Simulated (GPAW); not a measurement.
## Near-edge structure at the Br K edge of Br (Immm)

Aim: the near-edge shape at the Br K edge of Br (Immm), and what the core hole does to it.

Main program and level: GPAW 26.7.0; X-ray absorption from dipole matrix elements to empty bands, plane-wave PAW LDA.

Most raw output is cut from this account.

This is not the structure that solid Br takes at ambient pressure (space group No. 64); it is a model or a phase of other conditions.

## (1) The structure

The structure is orthorhombic, space group Immm (No. 71). Conventional cell: a = 2.574 Å, b = 3.440 Å, c = 7.156 Å, α = 90.00°, β = 90.00°, γ = 90.00°. Nearest to Br lie 2 Br at 2.57 Å.

## (2) The field without a hole

The ground state comes first: it tells whether the system has a gap, which decides how the excited electron is treated.

Contents of scf.py:

```python
import numpy as np
from ase import Atoms
from ase.parallel import parprint, paropen
from gpaw import GPAW, PW, FermiDirac, Mixer, MixerDif, setup_paths
from gpaw.test import gen
setup_paths.insert(0, '.')
gen('Br', name='nch1s', xcname='LDA', corehole=(1, 0, 0), write_xml=True)
from gpaw.mpi import world
world.barrier()

atoms = Atoms('Br',
    cell=[[-1.2867684, 1.7199972, 3.57799116],
     [1.2867684, -1.7199972, 3.57799116],
     [1.2867684, 1.7199972, -3.57799116]],
    scaled_positions=[[0, 0, 0]],
    pbc=True)
atoms.calc = calc = GPAW(legacy_gpaw=True, mode=PW(430, force_complex_dtype=True), xc='LDA', setups={0: 'nch1s'},
    kpts={'size': (12, 12, 12), 'gamma': True}, occupations=FermiDirac(0.05),
    charge=0, mixer=Mixer(0.1, 5, 50), maxiter=150,
    convergence={'density': 0.0001, 'eigenstates': 1e-6}, txt='scf.txt')
energy = atoms.get_potential_energy() + calc.get_reference_energy()
ef = calc.get_fermi_level()
out = dict(energy=energy, fermi=ef, forces=atoms.get_forces().tolist())
parprint(f'all-electron energy {energy:.4f} eV, Fermi level {ef:.4f} eV')
ev = np.array([[calc.get_eigenvalues(k, s) for k in range(len(calc.get_ibz_k_points()))] for s in range(calc.get_number_of_spins())])
out['homo'], out['lumo'], out['counts'] = ev[ev < ef].max(), ev[ev > ef].min(), sorted(set((ev < ef).sum((0, 2)).tolist()))
out['filled'] = (ev[:, 0] < ef).sum(1).tolist()
import json
with paropen('out.json', 'w') as f:
    json.dump(out, f)
```

The run is started by

```bash
> OMP_NUM_THREADS=1 mpirun -n 4 gpaw python scf.py
```

Run time: 7.2 s. Hardware: 4 MPI ranks of AMD EPYC 9R14 (Zen 4), shared host; peak memory 0.16 GiB; 24 s of CPU time.

The mesh shows no gap, so the system is treated as a metal and the core electron is put at the Fermi level (neutral cell).

## (3) Spectrum without a core hole, Br atom 1

This cheap baseline ignores the attraction of the hole: it shows the absorber's empty states as they are in the ground state. The data set with a hole of occupation 0 only carries the core orbital.

The absorber has 2 Br at 2.57 Å (linear, site symmetry mmm).

Contents of xas.py:

```python
import numpy as np
from ase import Atoms
from ase.parallel import parprint, paropen
from gpaw import GPAW, PW, FermiDirac, Mixer, MixerDif, setup_paths
from gpaw.test import gen
setup_paths.insert(0, '.')
gen('Br', name='nch1s', xcname='LDA', corehole=(1, 0, 0), write_xml=True)
from gpaw.mpi import world
world.barrier()

atoms = Atoms('Br',
    cell=[[-1.2867684, 1.7199972, 3.57799116],
     [1.2867684, -1.7199972, 3.57799116],
     [1.2867684, 1.7199972, -3.57799116]],
    scaled_positions=[[0, 0, 0]],
    pbc=True)
atoms.calc = calc = GPAW(legacy_gpaw=True, mode=PW(430, force_complex_dtype=True), xc='LDA', setups={0: 'nch1s'},
    kpts={'size': (16, 16, 16), 'gamma': True}, occupations=FermiDirac(0.1),
    charge=0, mixer=Mixer(0.1, 5, 50), maxiter=150,
    convergence={'density': 0.0001, 'eigenstates': 1e-6}, txt='scf.txt')
energy = atoms.get_potential_energy() + calc.get_reference_energy()
ef = calc.get_fermi_level()
out = dict(energy=energy, fermi=ef, forces=atoms.get_forces().tolist())
parprint(f'all-electron energy {energy:.4f} eV, Fermi level {ef:.4f} eV')
ev = np.array([[calc.get_eigenvalues(k, s) for k in range(len(calc.get_ibz_k_points()))] for s in range(calc.get_number_of_spins())])
out['homo'], out['lumo'], out['counts'] = ev[ev < ef].max(), ev[ev > ef].min(), sorted(set((ev < ef).sum((0, 2)).tolist()))
out['filled'] = (ev[:, 0] < ef).sum(1).tolist()

from ase.units import Ha
from gpaw.xas import dipole_matrix_elements
nb = int(calc.get_number_of_electrons() / 2) + 22
top = nb
nscf = calc.fixed_density(kpts={'size': (11, 11, 11), 'gamma': True},
    convergence={'eigenstates': 1.0}, txt='nscf.txt')
nscf.diagonalize_full_hamiltonian(nbands=nb)
cell = atoms.cell.array
ops = [cell.T @ U.T @ np.linalg.inv(cell.T) for U in nscf.wfs.kd.symmetry.op_scc]
E = np.arange(-25, 34, 0.1)
fwhm = np.interp(E, [4, 25], [2.52, 3.5])
Y, X, zero, highest = 0, 0, 1e9, 1e9
for spin in range(nscf.get_number_of_spins()):
    wfs = nscf.wfs
    mine = wfs.bd.get_slice()  # this rank's bands
    A = dipole_matrix_elements(wfs.setups[0])
    eps = np.zeros((wfs.kd.nibzkpts, nb))
    d = np.zeros((3, A.shape[1], wfs.kd.nibzkpts, nb), complex)
    for kpt in wfs.kpt_u:
        if kpt.s == spin and 0 in kpt.P_ani:
            eps[kpt.k, mine] = kpt.eps_n * Ha
            d[:, :, kpt.k, mine] = (kpt.weight * wfs.nspins / 2) ** 0.5 * np.inner(A, kpt.P_ani[0])
    world.sum(eps)
    world.sum(d)
    T = np.einsum('amkn,bmkn->abkn', d, d.conj()).real
    T = sum(np.einsum('ai,ijkn,bj->abkn', R, T, R) for R in ops) / len(ops)
    empty = eps > ef
    zero, highest = min(zero, eps[empty].min()), min(highest, eps[:, top - 1].min())
    lines = [(eps, T, empty)] if spin == 0 else lines + [(eps, T, empty)]
for eps, T, empty in lines:
    f = np.einsum('aakn->akn', T).reshape(3, -1)
    x = eps.ravel() - zero
    w = np.interp(x, E, fwhm) / 2.35482
    g = np.exp(-0.5 * ((E[:, None] - x) / w) ** 2) / (w * (2 * np.pi) ** 0.5)
    Y = Y + (f * empty.ravel()) @ g.T
    X = X + (f * ~empty.ravel()) @ g.T
out.update(E=E.round(2).tolist(), xas=Y.tolist(), xes=X.tolist(), zero=zero, valid=highest - zero, nk=len(eps), nb=nb)
for i in range(0, len(E), 10):
    parprint(f'{E[i]:7.2f}', *(f'{v:10.3e}' for v in Y[:, i]))
import json
with paropen('out.json', 'w') as f:
    json.dump(out, f)
```

The run is started by

```bash
> OMP_NUM_THREADS=1 mpirun -n 4 gpaw python xas.py
```

The job ended after 22 s (4 MPI ranks; peak memory 0.25 GiB).

The Br K spectrum, Br atom 1, no core hole (energy from the lowest empty level; intensity scaled to a mean of 1 over the first 20 eV; polarised curves are means over the symmetry-equivalent atoms):

```csv
E (eV),isotropic,ε ∥ x,ε ∥ y,ε ∥ z
-2.0,0.16,0.32,0.16,0.00
-1.5,0.38,0.75,0.38,0.00
-1.0,0.71,1.39,0.74,0.00
-0.5,1.10,2.12,1.19,0.01
0.0,1.41,2.69,1.54,0.01
0.5,1.52,2.94,1.61,0.01
1.0,1.49,3.07,1.39,0.00
1.5,1.45,3.37,0.96,0.00
2.0,1.50,3.95,0.54,0.00
2.5,1.60,4.54,0.25,0.00
3.0,1.62,4.77,0.09,0.00
3.5,1.47,4.38,0.03,0.00
4.0,1.19,3.53,0.02,0.01
4.5,0.84,2.46,0.03,0.03
5.0,0.54,1.48,0.06,0.08
5.5,0.34,0.77,0.11,0.16
6.0,0.27,0.35,0.19,0.29
6.5,0.32,0.17,0.29,0.48
7.0,0.43,0.12,0.43,0.74
7.5,0.59,0.13,0.59,1.04
8.0,0.76,0.15,0.79,1.34
8.5,0.92,0.17,1.00,1.59
9.0,1.05,0.18,1.22,1.74
9.5,1.12,0.19,1.42,1.75
10.0,1.12,0.20,1.54,1.63
10.5,1.06,0.20,1.55,1.43
11.0,0.96,0.22,1.46,1.19
11.5,0.84,0.25,1.30,0.96
12.0,0.74,0.31,1.14,0.77
12.5,0.68,0.40,1.01,0.63
13.0,0.68,0.52,0.94,0.56
13.5,0.71,0.66,0.94,0.54
14.0,0.78,0.79,0.99,0.56
14.5,0.85,0.89,1.04,0.61
15.0,0.91,0.96,1.09,0.69
15.5,0.98,1.03,1.12,0.79
16.0,1.05,1.12,1.12,0.91
16.5,1.12,1.24,1.10,1.04
17.0,1.20,1.38,1.07,1.14
17.5,1.25,1.49,1.05,1.21
18.0,1.27,1.55,1.03,1.24
18.5,1.26,1.53,1.01,1.22
19.0,1.21,1.44,0.99,1.19
19.5,1.15,1.32,0.98,1.16
20.0,1.10,1.21,0.97,1.14
20.5,1.07,1.14,0.96,1.13
21.0,1.06,1.10,0.95,1.13
21.5,1.05,1.08,0.94,1.13
22.0,1.05,1.07,0.94,1.13
22.5,1.05,1.06,0.95,1.13
23.0,1.04,1.03,0.98,1.12
23.5,1.04,0.99,1.02,1.12
24.0,1.05,0.96,1.06,1.12
24.5,1.05,0.93,1.11,1.11
25.0,1.06,0.92,1.15,1.11
25.5,1.07,0.92,1.18,1.10
26.0,1.07,0.94,1.20,1.09
26.5,1.08,0.97,1.20,1.08
27.0,1.09,1.01,1.18,1.08
27.5,1.09,1.05,1.15,1.09
28.0,1.09,1.06,1.12,1.09
28.5,1.08,1.06,1.09,1.09
29.0,1.07,1.04,1.06,1.10
29.5,1.05,1.01,1.04,1.10
30.0,1.03,0.97,1.03,1.09
30.5,1.02,0.94,1.03,1.08
31.0,1.01,0.93,1.03,1.07
31.5,1.00,0.93,1.03,1.06
32.0,1.01,0.95,1.03,1.05
```

Main maxima below 30 eV (height): 0.6 eV (1.52), 2.8 eV (1.63), 9.8 eV (1.13), 18.0 eV (1.27) and 27.4 eV (1.09). A K edge sees empty p states on the absorber.

The same matrix elements for filled bands give the Br K emission of Br atom 1 (ground-state approximation; energy from the lowest empty level, largest value 1):

```csv
E (eV),emission
-24.00,0.00
-23.25,0.00
-22.50,0.00
-21.75,0.00
-21.00,0.00
-20.25,0.00
-19.50,0.00
-18.75,0.00
-18.00,0.00
-17.25,0.00
-16.50,0.00
-15.75,0.00
-15.00,0.01
-14.25,0.01
-13.50,0.01
-12.75,0.00
-12.00,0.00
-11.25,0.00
-10.50,0.00
-9.75,0.00
-9.00,0.00
-8.25,0.01
-7.50,0.03
-6.75,0.09
-6.00,0.16
-5.25,0.24
-4.50,0.34
-3.75,0.50
-3.00,0.72
-2.25,0.93
-1.50,1.00
-0.75,0.86
0.00,0.57
0.75,0.27
1.50,0.09
2.25,0.02
3.00,0.00
```

Emission maxima: -1.6 eV (1.00).

## (4) Reference energy of the supercell

The photon energy needs a difference of total energies, so the cell and mesh of the coming hole run are first run without a hole.

scf.py: that of step 2 with these lines changed.

```diff
@@ -10,10 +10,14 @@
 
-atoms = Atoms('Br',
-    cell=[[-1.2867684, 1.7199972, 3.57799116],
-     [1.2867684, -1.7199972, 3.57799116],
-     [1.2867684, 1.7199972, -3.57799116]],
-    scaled_positions=[[0, 0, 0]],
+atoms = Atoms('Br5',
+    cell=[[3.86030521, -1.7199972, -3.57799116],
+     [-3.86030521, 1.7199972, -3.57799116],
+     [5.14707362, 3.4399944, 0]],
+    scaled_positions=[[0, 0, 0],
+     [0.2, 0.8, 0.2],
+     [0.4, 0.6, 0.4],
+     [0.6, 0.4, 0.6],
+     [0.8, 0.2, 0.8]],
     pbc=True)
 atoms.calc = calc = GPAW(legacy_gpaw=True, mode=PW(430, force_complex_dtype=True), xc='LDA', setups={0: 'nch1s'},
-    kpts={'size': (12, 12, 12), 'gamma': True}, occupations=FermiDirac(0.05),
+    kpts={'size': (5, 5, 4), 'gamma': True}, occupations=FermiDirac(0.1),
     charge=0, mixer=Mixer(0.1, 5, 50), maxiter=150,
```

The run is started by

```bash
> OMP_NUM_THREADS=1 mpirun -n 4 gpaw python scf.py
```

Elapsed: 7.6 s, on 4 MPI ranks; peak memory 0.21 GiB.

Reference energy: -354072.695 eV with the cores included.

## (5) Spectrum with XCH, Br atom 1

The holes are 5.5 Å apart. In GPAW the data set carries the hole's charge, so charge=0 means a charged cell and charge=-1 a neutral one. The excited electron is kept in the cell, where it fills the lowest empty states and screens the hole. After the field has converged, empty bands are computed with the density fixed and the dipole matrix elements are summed.

xas.py: that of step 3 with these lines changed.

```diff
@@ -6,3 +6,3 @@
 setup_paths.insert(0, '.')
-gen('Br', name='nch1s', xcname='LDA', corehole=(1, 0, 0), write_xml=True)
+gen('Br', name='fch1s', xcname='LDA', corehole=(1, 0, 1), write_xml=True)
 from gpaw.mpi import world
@@ -10,11 +10,15 @@
 
-atoms = Atoms('Br',
-    cell=[[-1.2867684, 1.7199972, 3.57799116],
-     [1.2867684, -1.7199972, 3.57799116],
-     [1.2867684, 1.7199972, -3.57799116]],
-    scaled_positions=[[0, 0, 0]],
+atoms = Atoms('Br5',
+    cell=[[3.86030521, -1.7199972, -3.57799116],
+     [-3.86030521, 1.7199972, -3.57799116],
+     [5.14707362, 3.4399944, 0]],
+    scaled_positions=[[0, 0, 0],
+     [0.2, 0.8, 0.2],
+     [0.4, 0.6, 0.4],
+     [0.6, 0.4, 0.6],
+     [0.8, 0.2, 0.8]],
     pbc=True)
-atoms.calc = calc = GPAW(legacy_gpaw=True, mode=PW(430, force_complex_dtype=True), xc='LDA', setups={0: 'nch1s'},
-    kpts={'size': (16, 16, 16), 'gamma': True}, occupations=FermiDirac(0.1),
-    charge=0, mixer=Mixer(0.1, 5, 50), maxiter=150,
+atoms.calc = calc = GPAW(legacy_gpaw=True, mode=PW(430, force_complex_dtype=True), xc='LDA', setups={0: 'fch1s'},
+    kpts={'size': (5, 5, 4), 'gamma': True}, occupations=FermiDirac(0.1),
+    charge=-1, mixer=Mixer(0.1, 5, 50), maxiter=150,
     convergence={'density': 0.0001, 'eigenstates': 1e-6}, txt='scf.txt')
@@ -30,10 +34,9 @@
 from gpaw.xas import dipole_matrix_elements
-nb = int(calc.get_number_of_electrons() / 2) + 22
-top = nb
-nscf = calc.fixed_density(kpts={'size': (11, 11, 11), 'gamma': True},
-    convergence={'eigenstates': 1.0}, txt='nscf.txt')
-nscf.diagonalize_full_hamiltonian(nbands=nb)
+nb = int(calc.get_number_of_electrons() / 2) + 97
+top, nb = nb, nb + 8 + nb // 12
+nscf = calc.fixed_density(kpts={'size': (5, 5, 5), 'gamma': True}, nbands=nb,
+    convergence={'bands': top, 'eigenstates': 5e-3}, maxiter=60, txt='nscf.txt')
 cell = atoms.cell.array
 ops = [cell.T @ U.T @ np.linalg.inv(cell.T) for U in nscf.wfs.kd.symmetry.op_scc]
-E = np.arange(-25, 34, 0.1)
+E = np.arange(-6, 34, 0.1)
 fwhm = np.interp(E, [4, 25], [2.52, 3.5])
```

The run is started by

```bash
> OMP_NUM_THREADS=1 mpirun -n 4 gpaw python xas.py
```

Wall time 35 s (4 MPI ranks); peak memory 0.34 GiB.

The Br K spectrum, Br atom 1, excited-electron core hole (neutral cell) (energy from the lowest empty level; intensity scaled to a mean of 1 over the first 20 eV; polarised curves are means over the symmetry-equivalent atoms):

```csv
E (eV),isotropic,ε ∥ x,ε ∥ y,ε ∥ z
-2.00,0.07,0.17,0.05,0.00
-1.25,0.27,0.65,0.17,0.00
-0.50,0.65,1.63,0.33,0.00
0.25,1.06,2.77,0.41,0.00
1.00,1.23,3.36,0.31,0.00
1.75,1.13,3.23,0.15,0.00
2.50,0.98,2.88,0.04,0.00
3.25,0.79,2.36,0.01,0.01
4.00,0.51,1.49,0.02,0.03
4.75,0.27,0.64,0.07,0.11
5.50,0.23,0.20,0.17,0.31
6.25,0.38,0.08,0.37,0.70
7.00,0.67,0.10,0.66,1.24
7.75,0.98,0.14,1.05,1.75
8.50,1.21,0.18,1.48,1.98
9.25,1.29,0.22,1.80,1.85
10.00,1.18,0.24,1.83,1.48
10.75,0.98,0.28,1.58,1.08
11.50,0.80,0.37,1.26,0.78
12.25,0.74,0.52,1.07,0.62
13.00,0.80,0.74,1.07,0.59
13.75,0.95,1.01,1.16,0.67
14.50,1.12,1.30,1.23,0.84
15.25,1.27,1.52,1.24,1.06
16.00,1.39,1.66,1.22,1.29
16.75,1.47,1.76,1.20,1.46
17.50,1.50,1.79,1.20,1.52
18.25,1.47,1.74,1.18,1.47
19.00,1.38,1.60,1.16,1.39
19.75,1.30,1.43,1.13,1.34
20.50,1.24,1.29,1.11,1.34
21.25,1.22,1.19,1.11,1.35
22.00,1.20,1.14,1.14,1.34
22.75,1.21,1.11,1.20,1.32
23.50,1.23,1.11,1.28,1.31
24.25,1.26,1.13,1.36,1.30
25.00,1.29,1.16,1.41,1.29
25.75,1.29,1.18,1.42,1.27
26.50,1.28,1.19,1.39,1.27
27.25,1.26,1.19,1.32,1.27
28.00,1.24,1.19,1.25,1.28
28.75,1.23,1.19,1.22,1.27
29.50,1.23,1.20,1.21,1.26
30.25,1.23,1.21,1.22,1.25
31.00,1.22,1.22,1.21,1.24
31.75,1.22,1.22,1.20,1.23
```

Main maxima below 30 eV (height): 1.0 eV (1.23), 9.2 eV (1.29), 17.4 eV (1.50) and 25.6 eV (1.29). 

## (6) Cell without a hole, the energy reference

The cell and mesh change for the next run, so it gets a reference energy of its own.

scf.py: that of step 4 with these lines changed.

```diff
@@ -10,14 +10,10 @@
 
-atoms = Atoms('Br5',
-    cell=[[3.86030521, -1.7199972, -3.57799116],
-     [-3.86030521, 1.7199972, -3.57799116],
-     [5.14707362, 3.4399944, 0]],
-    scaled_positions=[[0, 0, 0],
-     [0.2, 0.8, 0.2],
-     [0.4, 0.6, 0.4],
-     [0.6, 0.4, 0.6],
-     [0.8, 0.2, 0.8]],
+atoms = Atoms('Br',
+    cell=[[-2.57353681, 0, 0],
+     [0, 3.4399944, 0],
+     [1.2867684, -1.7199972, -3.57799116]],
+    scaled_positions=[[0, 0, 0]],
     pbc=True)
 atoms.calc = calc = GPAW(legacy_gpaw=True, mode=PW(430, force_complex_dtype=True), xc='LDA', setups={0: 'nch1s'},
-    kpts={'size': (5, 5, 4), 'gamma': True}, occupations=FermiDirac(0.1),
+    kpts={'size': (9, 9, 9), 'gamma': True}, occupations=FermiDirac(0.1),
     charge=0, mixer=Mixer(0.1, 5, 50), maxiter=150,
```

The run is started by

```bash
> OMP_NUM_THREADS=1 mpirun -n 4 gpaw python scf.py
```

The job ended after 4.1 s (4 MPI ranks; peak memory 0.16 GiB; 15 s of CPU time).

## (7) Spectrum with XCH, Br atom 1

A smaller cell brings the holes closer; here they are 2.6 Å apart.

Changed against the first core-hole run: supercell atoms from 5 to 1; the field's mesh follows (5×5×4 to 9×9×9).

xas.py: that of step 5 with these lines changed.

```diff
@@ -10,14 +10,10 @@
 
-atoms = Atoms('Br5',
-    cell=[[3.86030521, -1.7199972, -3.57799116],
-     [-3.86030521, 1.7199972, -3.57799116],
-     [5.14707362, 3.4399944, 0]],
-    scaled_positions=[[0, 0, 0],
-     [0.2, 0.8, 0.2],
-     [0.4, 0.6, 0.4],
-     [0.6, 0.4, 0.6],
-     [0.8, 0.2, 0.8]],
+atoms = Atoms('Br',
+    cell=[[-2.57353681, 0, 0],
+     [0, 3.4399944, 0],
+     [1.2867684, -1.7199972, -3.57799116]],
+    scaled_positions=[[0, 0, 0]],
     pbc=True)
 atoms.calc = calc = GPAW(legacy_gpaw=True, mode=PW(430, force_complex_dtype=True), xc='LDA', setups={0: 'fch1s'},
-    kpts={'size': (5, 5, 4), 'gamma': True}, occupations=FermiDirac(0.1),
+    kpts={'size': (9, 9, 9), 'gamma': True}, occupations=FermiDirac(0.1),
     charge=-1, mixer=Mixer(0.1, 5, 50), maxiter=150,
@@ -34,6 +30,7 @@
 from gpaw.xas import dipole_matrix_elements
-nb = int(calc.get_number_of_electrons() / 2) + 97
-top, nb = nb, nb + 8 + nb // 12
-nscf = calc.fixed_density(kpts={'size': (5, 5, 5), 'gamma': True}, nbands=nb,
-    convergence={'bands': top, 'eigenstates': 5e-3}, maxiter=60, txt='nscf.txt')
+nb = int(calc.get_number_of_electrons() / 2) + 22
+top = nb
+nscf = calc.fixed_density(kpts={'size': (9, 9, 9), 'gamma': True},
+    convergence={'eigenstates': 1.0}, txt='nscf.txt')
+nscf.diagonalize_full_hamiltonian(nbands=nb)
 cell = atoms.cell.array
```

The run is started by

```bash
> OMP_NUM_THREADS=1 mpirun -n 4 gpaw python xas.py
```

The job ended after 14 s (4 MPI ranks; peak memory 0.14 GiB).

The run ended with an error.

The program stopped, so this step gives no result.

## (8) What the core hole does

Both curves are counted from their own zero, so only the shift of weight within the empty states shows.

```csv
E (eV),no hole,XCH
-2.0,0.16,0.07
-1.0,0.71,0.38
0.0,1.41,0.94
1.0,1.49,1.23
2.0,1.50,1.08
3.0,1.62,0.87
4.0,1.19,0.51
5.0,0.54,0.23
6.0,0.27,0.31
7.0,0.43,0.67
8.0,0.76,1.07
9.0,1.05,1.28
10.0,1.12,1.18
11.0,0.96,0.91
12.0,0.74,0.74
13.0,0.68,0.80
14.0,0.78,1.00
15.0,0.91,1.23
16.0,1.05,1.39
17.0,1.20,1.49
18.0,1.27,1.49
19.0,1.21,1.38
20.0,1.10,1.28
21.0,1.06,1.22
22.0,1.05,1.20
23.0,1.04,1.22
24.0,1.05,1.25
25.0,1.06,1.29
26.0,1.07,1.29
27.0,1.09,1.27
28.0,1.09,1.24
29.0,1.07,1.23
30.0,1.03,1.23
31.0,1.01,1.22
32.0,1.01,1.21
```

With each curve scaled to its own mean, the area from −2 to 6 eV with the hole is 5.4 against 8.7, and the centre of weight from −1 to 20 eV moves by +1.5 eV (first and strongest maxima below 20 eV: 0.6 eV (1.52), 2.8 eV (1.63) and 18.0 eV (1.27) without the hole, 1.0 eV (1.23), 9.2 eV (1.29) and 17.4 eV (1.50) with it): the near-edge weight falls against the higher-lying part.

## (9) Summary of results

| Quantity | Value |
| --- | --- |
| absorber and edge | Br K, atom 1 of the ground-state input (counted from 1) |
| surroundings | 2 Br at 2.57 Å (linear, site symmetry mmm) |
| highest intensity below 24 eV | 17.4 eV above the zero, height 1.50 |

**Reading.** The Br K edge of atom 1, with 2 Br at 2.57 Å (linear, site symmetry mmm), has its highest intensity of the first 24 eV at 17.4 eV above the zero, 1.5 times the mean level of the first 20 eV (Gaussian full width 2.52 eV up to 4 eV, rising linearly to 3.5 eV at 25 eV). With each curve scaled to its own mean, the area from −2 to 6 eV with the hole is 5.4 against 8.7, and the centre of weight from −1 to 20 eV moves by +1.5 eV (first and strongest maxima below 20 eV: 0.6 eV (1.52), 2.8 eV (1.63) and 18.0 eV (1.27) without the hole, 1.0 eV (1.23), 9.2 eV (1.29) and 17.4 eV (1.50) with it): the near-edge weight falls against the higher-lying part. At the Br K edge of atom 1 polarisation matters most near 1.2 eV, where the curves differ by 3.4 on this scale. 1 further run of this session is left out of this account as redundant. The script folds with a Gaussian, whereas the core hole's own line is a Lorentzian, so the onset is too steep and the first peak too high. The primitive cell holds an odd number of electrons, so a spin-paired run has to come out metallic; that is right for a metal, but some such compounds are magnetic or distorted insulators. The holes are only 5.5 Å apart, so the shape is probably not converged with cell size; no larger cell was run here. Lifetime broadening is put in by hand, and intensities beyond about 20 eV depend on it and on the partial waves. The structure is a computed Materials Project entry and may be a hypothetical form.

[Logs are printed without paths, hosts, clocks, repeated set-up lines and the standing remarks that a program may print on its own settings, such as how far it seeks lower states.]

[Hosts, paths, dates, database ids (printed as entryN), source tags and the programs' standing remarks are cut or masked in the printed files.]

[Lists of maxima count a maximum above −3 eV only where it reaches 4 % of the highest in the window and stands out from its surroundings by 2 % of it (1.5 % where it reaches 55 %); shoulders and weaker maxima are passed over, and of the rest the first, up to two pre-edge ones and the few strongest are named.]
